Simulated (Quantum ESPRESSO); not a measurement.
**LaCrGe3: parallel and opposed starts**

A self-consistent run ends on one state, which hangs on the start. Several orders of LaCrGe3 are started in Quantum ESPRESSO and their energies compared.

Method: PBE; plane waves with GBRV 1.5 PBE potentials, no spin-orbit coupling, in Quantum ESPRESSO 7.5.

**Measured values to reproduce.**

“Magnetic and structural properties of the intermetallic Ce(1-x)LaxCrGe3 series of compounds” (2021, arxiv:2109.07366) reports for LaCrGe3, hexagonal perovskite, by neutron powder diffraction (arc-melted, annealed polycrystal, 5 K): moment (ordered Cr moment along c) 1.4 ± 0.05 μB.

Report form: the programs' logs are mostly left out.

**1. The structure**

The structure is hexagonal, space group P6_3/mmc (No. 194). The conventional cell has a = 6.200 Å, b = 6.200 Å, c = 5.766 Å, α = 90.00°, β = 90.00°, γ = 120.00°. Nearest to La lie 12 Ge at 3.11 to 3.25 Å. Nearest to Cr lie 6 Ge at 2.53 Å. Nearest to Ge lie 2 Cr at 2.53 Å and 2 Ge at 2.60 Å and 4 La at 3.11 to 3.25 Å. Farther neighbours are not listed.

Coordinates:

```cif
data_structure
_symmetry_space_group_name_H-M 'P 1'
_symmetry_Int_Tables_number 1
_cell_length_a 6.2004
_cell_length_b 6.2004
_cell_length_c 5.7660
_cell_angle_alpha 90.000
_cell_angle_beta 90.000
_cell_angle_gamma 120.000
_cell_volume 191.98
loop_
_atom_site_label
_atom_site_type_symbol
_atom_site_fract_x
_atom_site_fract_y
_atom_site_fract_z
_atom_site_occupancy
La1 La 0.33333 0.66667 0.75000 1
La2 La 0.66667 0.33333 0.25000 1
Cr3 Cr 0.00000 0.00000 0.00000 1
Cr4 Cr 0.00000 0.00000 0.50000 1
Ge5 Ge 0.19335 0.38670 0.25000 1
Ge6 Ge 0.80665 0.19335 0.75000 1
Ge7 Ge 0.61330 0.80665 0.25000 1
Ge8 Ge 0.80665 0.61330 0.75000 1
Ge9 Ge 0.19335 0.80665 0.25000 1
Ge10 Ge 0.38670 0.19335 0.75000 1
```

The cell comes from the Crystallography Open Database.

**2. Run 1 (ferro ++)**

The signs are those of the starting moments on the seeded atoms, the atoms that are given a moment.

The input, pw.in:

```
&CONTROL
  calculation = 'scf'
  prefix = 'pwscf'
  outdir = './tmp'
  pseudo_dir = './pseudo'
  disk_io = 'nowf'
/
&SYSTEM
  ibrav = 0
  celldm(1) = 8
  nat = 10
  ntyp = 3
  ecutwfc = 40
  ecutrho = 280
  nbnd = 86
  occupations = 'smearing'
  smearing = 'fd'
  degauss = 0.00367493
  nspin = 2
  starting_magnetization(1) = 0
  starting_magnetization(2) = 0.1786
  starting_magnetization(3) = 0
/
&ELECTRONS
  conv_thr = 2d-08
  electron_maxstep = 150
  mixing_beta = 0.3
/
ATOMIC_SPECIES
La    138.9055 la_pbe_v1.uspp.F.UPF
Cr     51.9961 cr_pbe_v1.5.uspp.F.UPF
Ge     72.6300 ge_pbe_v1.4.uspp.F.UPF
CELL_PARAMETERS alat
   1.4646322328912    0.0000000000000    0.0000000000000
  -0.7323161164456    1.2684087208794    0.0000000000000
   0.0000000000000    0.0000000000000    1.3620201043240
ATOMIC_POSITIONS crystal
La      0.3333333333    0.6666666667    0.7500000000
La      0.6666666667    0.3333333333    0.2500000000
Cr      0.0000000000    0.0000000000    0.0000000000
Cr      0.0000000000    0.0000000000    0.5000000000
Ge      0.1933500000    0.3867000000    0.2500000000
Ge      0.8066500000    0.1933500000    0.7500000000
Ge      0.6133000000    0.8066500000    0.2500000000
Ge      0.8066500000    0.6133000000    0.7500000000
Ge      0.1933500000    0.8066500000    0.2500000000
Ge      0.3867000000    0.1933500000    0.7500000000
K_POINTS automatic
6 6 6 0 0 0
```

The run is started by

```bash
$ OMP_NUM_THREADS=1 mpirun -n 4 pw.x -nk 4 -in pw.in > pw.out
```

Run time: 3.3 min. Hardware: 4 MPI ranks of Intel Xeon 6975P-C (Granite Rapids), shared host; peak memory 1.8 GiB; 13 min of CPU time.

Spin moment in the atom's sphere by atom:

```
atom  spin moment in the atom's sphere (μB)
 La1                                  -0.06
 La2                                  -0.06
 Cr3                                   1.59
 Cr4                                   1.59
 Ge5                                  -0.04
 Ge6                                  -0.04
 Ge7                                  -0.04
 Ge8                                  -0.04
 Ge9                                  -0.04
Ge10                                  -0.04
```

This step gave:

- smearing term TS: 0.03662 eV
- magnetization: 2.761 μB
- absolute magnetization: 4.238 μB
- final state: ferromagnetic

**3. Run 2 (antiferro +−)**

pw.in, as its differences from that of step 2:

```diff
@@ -11,6 +11,6 @@
   nat = 10
-  ntyp = 3
+  ntyp = 4
   ecutwfc = 40
   ecutrho = 280
-  nbnd = 86
+  nbnd = 83
   occupations = 'smearing'
@@ -21,3 +21,4 @@
   starting_magnetization(2) = 0.1786
-  starting_magnetization(3) = 0
+  starting_magnetization(3) = -0.1786
+  starting_magnetization(4) = 0
 /
@@ -30,3 +31,4 @@
 La    138.9055 la_pbe_v1.uspp.F.UPF
-Cr     51.9961 cr_pbe_v1.5.uspp.F.UPF
+Cr1    51.9961 cr_pbe_v1.5.uspp.F.UPF
+Cr2    51.9961 cr_pbe_v1.5.uspp.F.UPF
 Ge     72.6300 ge_pbe_v1.4.uspp.F.UPF
@@ -39,4 +41,4 @@
 La      0.6666666667    0.3333333333    0.2500000000
-Cr      0.0000000000    0.0000000000    0.0000000000
-Cr      0.0000000000    0.0000000000    0.5000000000
+Cr1     0.0000000000    0.0000000000    0.0000000000
+Cr2     0.0000000000    0.0000000000    0.5000000000
 Ge      0.1933500000    0.3867000000    0.2500000000
```

The job ended after 6.4 min (4 MPI ranks; peak memory 1.9 GiB).

Spin moment in the atom's sphere by atom:

```csv
atom,spin moment in the atom's sphere (μB)
La1,0.00
La2,0.00
Cr3,1.77
Cr4,-1.77
Ge5,0.00
Ge6,0.00
Ge7,0.00
Ge8,0.00
Ge9,0.00
Ge10,0.00
```

Numbers from this step:

* smearing term TS: 0.05432 eV
* magnetization: 0 μB
* absolute magnetization: 4.428 μB
* final state: antiferromagnetic

**4. Run 3, typed as no spin polarisation**

pw.in, as its differences from that of step 3:

```diff
@@ -11,3 +11,3 @@
   nat = 10
-  ntyp = 4
+  ntyp = 3
   ecutwfc = 40
@@ -18,7 +18,2 @@
   degauss = 0.00367493
-  nspin = 2
-  starting_magnetization(1) = 0
-  starting_magnetization(2) = 0.1786
-  starting_magnetization(3) = -0.1786
-  starting_magnetization(4) = 0
 /
@@ -31,4 +26,3 @@
 La    138.9055 la_pbe_v1.uspp.F.UPF
-Cr1    51.9961 cr_pbe_v1.5.uspp.F.UPF
-Cr2    51.9961 cr_pbe_v1.5.uspp.F.UPF
+Cr     51.9961 cr_pbe_v1.5.uspp.F.UPF
 Ge     72.6300 ge_pbe_v1.4.uspp.F.UPF
@@ -41,4 +35,4 @@
 La      0.6666666667    0.3333333333    0.2500000000
-Cr1     0.0000000000    0.0000000000    0.0000000000
-Cr2     0.0000000000    0.0000000000    0.5000000000
+Cr      0.0000000000    0.0000000000    0.0000000000
+Cr      0.0000000000    0.0000000000    0.5000000000
 Ge      0.1933500000    0.3867000000    0.2500000000
```

Run time: 86 s. Hardware: 4 MPI ranks; peak memory 1.3 GiB.

Numbers from this step:

```yaml
smearing_term_ts: 0.06462 eV
final_state: non-magnetic (no spin polarisation)
```

**5. What a mistake does**

One input was spoiled on purpose, to see how the program answers.

pw.in, as its differences from that of step 4:

```diff
@@ -9,3 +9,2 @@
   ibrav = 0
-  celldm(1) = 8
   nat = 10
@@ -14,6 +13,10 @@
   ecutrho = 280
-  nbnd = 83
+  nbnd = 86
   occupations = 'smearing'
   smearing = 'fd'
-  degauss = 0.00367493
+  degauss = 0.5
+  nspin = 2
+  starting_magnetization(1) = 0
+  starting_magnetization(2) = 0.1786
+  starting_magnetization(3) = 0
 /
@@ -21,3 +24,3 @@
   conv_thr = 2d-08
-  electron_maxstep = 150
+  electron_maxstep = 60
   mixing_beta = 0.3
@@ -28,6 +31,6 @@
 Ge     72.6300 ge_pbe_v1.4.uspp.F.UPF
-CELL_PARAMETERS alat
-   1.4646322328912    0.0000000000000    0.0000000000000
-  -0.7323161164456    1.2684087208794    0.0000000000000
-   0.0000000000000    0.0000000000000    1.3620201043240
+CELL_PARAMETERS angstrom
+   6.2004000000    0.0000000000    0.0000000000
+  -3.1002000000    5.3697039136    0.0000000000
+   0.0000000000    0.0000000000    5.7660000000
 ATOMIC_POSITIONS crystal
```

Wall time 3.9 min (4 MPI ranks); peak memory 1.9 GiB; 15 min of CPU time.

Convergence was reached, yet the input spoils the result.

The fault in the input: a smearing width of 0.5 Ry, which is 6.8 eV.

The two runs compared:

| quantity | this run | same start on sound input | difference |
| --- | --- | --- | --- |
| largest moment (μB) | 0 | 1.5857 | -1.59 |
| magnetization (μB) | 0 | 2.761 | -2.76 |
| absolute magnetization (μB) | 0 | 4.238 | -4.24 |

The two runs differ clearly in the largest moment: 0 μB against 1.59 μB.

**6. Ranking**

An order is kept where moments of 0.15 μB or more survive with the typed signs; meshes match where a doubled cell samples the same k points as the first cell.

Orders:

```csv
start,final state,typed order kept,energy over the lowest (meV a seeded atom),largest site moment (μB),net moment (μB a cell of the first run),mesh matched,CPU time (s)
ferro ++,ferromagnetic,yes,0,1.586,2.761,yes,781.5
antiferro +-,antiferromagnetic,yes,83.72,1.773,9.41e-4,yes,1545
no spin polarisation,non-magnetic,-,201.2,0,0,yes,343.3
```

**7. Summary of results**

| Quantity | Value |
| --- | --- |
| lowest state found | ferromagnetic (from ferro ++) |
| largest site moment | 1.59 μB |
| next state with moments | antiferromagnetic, 83.7 meV a seeded atom higher |
| state without moments | 201 meV a seeded atom higher |

What this shows: This is the lowest of 3 collinear or spinless starts, no proof of the ground state. A computed site moment is spin alone and hangs on the region that is counted: the program's spheres do not touch and miss the tail of the moment. Measured moments hold any orbital part as well, and belong to the order of the sample, which need not be the order of this run.

Computed beside measured:

```
        quantity  measured   in the sphere
moment (Cr) (μB)       1.4  1.59 (+13.3 %)
```

Measured values from arxiv:2109.07366 (2021).

How well it matches: The moment is off by +13.3 %. No cell relaxation is part of this session.

[Logs and program files are shortened in this print: banners, set-up blocks, solver, clock and traceback lines can be left out without a mark of their own.]

[Logs are printed without paths, hosts, clocks, repeated set-up lines and the standing remarks that a program may print on its own settings, such as how far it seeks lower states.]

[Hosts, paths, dates, database ids (printed as entryN), source tags and the programs' standing remarks are cut or masked in the printed files.]

[Where a cell is said to come from a database of computed structures, the database is the Materials Project.]
